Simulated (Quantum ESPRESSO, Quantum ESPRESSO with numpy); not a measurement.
# MgO2: Seebeck coefficient, 600 K against p-type doping, fitted and tested on a withheld row

System: MgO2, 1 Mg and 2 O in the cell, space group R-3m. Cell as run: a = 3.911, b = 3.911, c = 3.911 Å, angles 47.8, 47.8, 47.8°, 3 atoms. From the study “Band extrema and thermoelectric coefficients of MgO2”.

Method: DFT PBEsol, scalar-relativistic, plane waves, PseudoDojo stringent norm-conserving pseudopotentials (Quantum ESPRESSO 7.5). Settings shared by all rows: cutoff 92 Ry. Semilocal functionals usually give gaps that are too small, and light masses that are too light along with them.

Mean of the diagonal.

Computed values, one withheld:

| p-type doping (cm⁻³) | Seebeck coefficient, 600 K (μV/K) |
| --- | --- |
| 1.000e17 | 1017.9 |
| 1.000e18 | 819.5 |
| 3.000e18 | 724.8 |
| 1.000e19 | 621.1 |
| 3.000e19 | 526.6 |
| 1.000e20 | ? |
| 3.000e20 | 330.2 |
| 1.000e21 | 231.4 |

**Question.** Choose a law, fit it, and give the withheld Seebeck coefficient, 600 K (p-type doping = 1.000e20 cm⁻³).

**Law.** For a non-degenerate semiconductor the Seebeck coefficient moves by (k/e) ln 10 = 198 μV/K for each decade of carriers, a straight line in log10 n. Only rows with |S| over 200 μV/K (a picked bound, near the onset of degeneracy) and past any maximum of |S| are used. In symbols, S = c0 + c1 log10 n, with Seebeck coefficient, 600 K in μV/K.

**Fit.** Least squares on 7 rows: the means are 19.0616 for log10 n and 610.214 for the value; the sums about the means are Sxx = 11.656 and Sxy = -2295.68. So c1 = Sxy/Sxx = -196.952 and c0 = 610.214 − c1 × 19.0616 = 4364.42.

| p-type doping (cm⁻³) | log10 n | computed | fit | computed − fit |
| --- | --- | --- | --- | --- |
| 1.000e17 | 17 | 1017.9 | 1016.24 | 1.66 |
| 1.000e18 | 18 | 819.5 | 819.28 | 0.22 |
| 3.000e18 | 18.477 | 724.8 | 725.34 | -0.54 |
| 1.000e19 | 19 | 621.1 | 622.33 | -1.23 |
| 3.000e19 | 19.477 | 526.6 | 528.39 | -1.79 |
| 3.000e20 | 20.477 | 330.2 | 331.43 | -1.23 |
| 1.000e21 | 21 | 231.4 | 228.43 | 2.97 |

The slope is -197 μV/K a decade, 99 % of the non-degenerate 198.

**Prediction.** At p-type doping = 1.000e20 cm⁻³, log10 n = 20, so the law predicts 425.38 μV/K. The computed value is 423.4 μV/K, 1.98 below the prediction (0.5 % of it). The row lies between fitted rows, so this is an interpolation. The miss is about equal to the rms residual of the fit, 1.61.

Measured cost of this study's runs, whether or not they are used above (Quantum ESPRESSO's pw.x, PBEsol, MgO2, 3 atoms, cutoff 92 Ry), all on 4 MPI ranks of Arm Neoverse V2, shared host:

| run | k-mesh | dense mesh | runs | wall time |
| --- | --- | --- | --- | --- |
| SCF | 6×6×6 | – | 1 | 5.8 s |
| cell relaxation | 9×9×9 | – | 1 | 1.9 min |
| SCF | 9×9×9 | – | 1 | 16 s |
| states at fixed density | 12×12×12 | 12×12×12 | 1 | 23 s |
| bands at fixed density | – | – | 2 | 7.8 to 12 s each |

Each time is that of one step. Some steps read the files of earlier runs, which need not all be listed here.

[Hosts, paths, dates, database ids (printed as entryN), source tags and the programs' standing remarks are cut or masked in the printed files.]
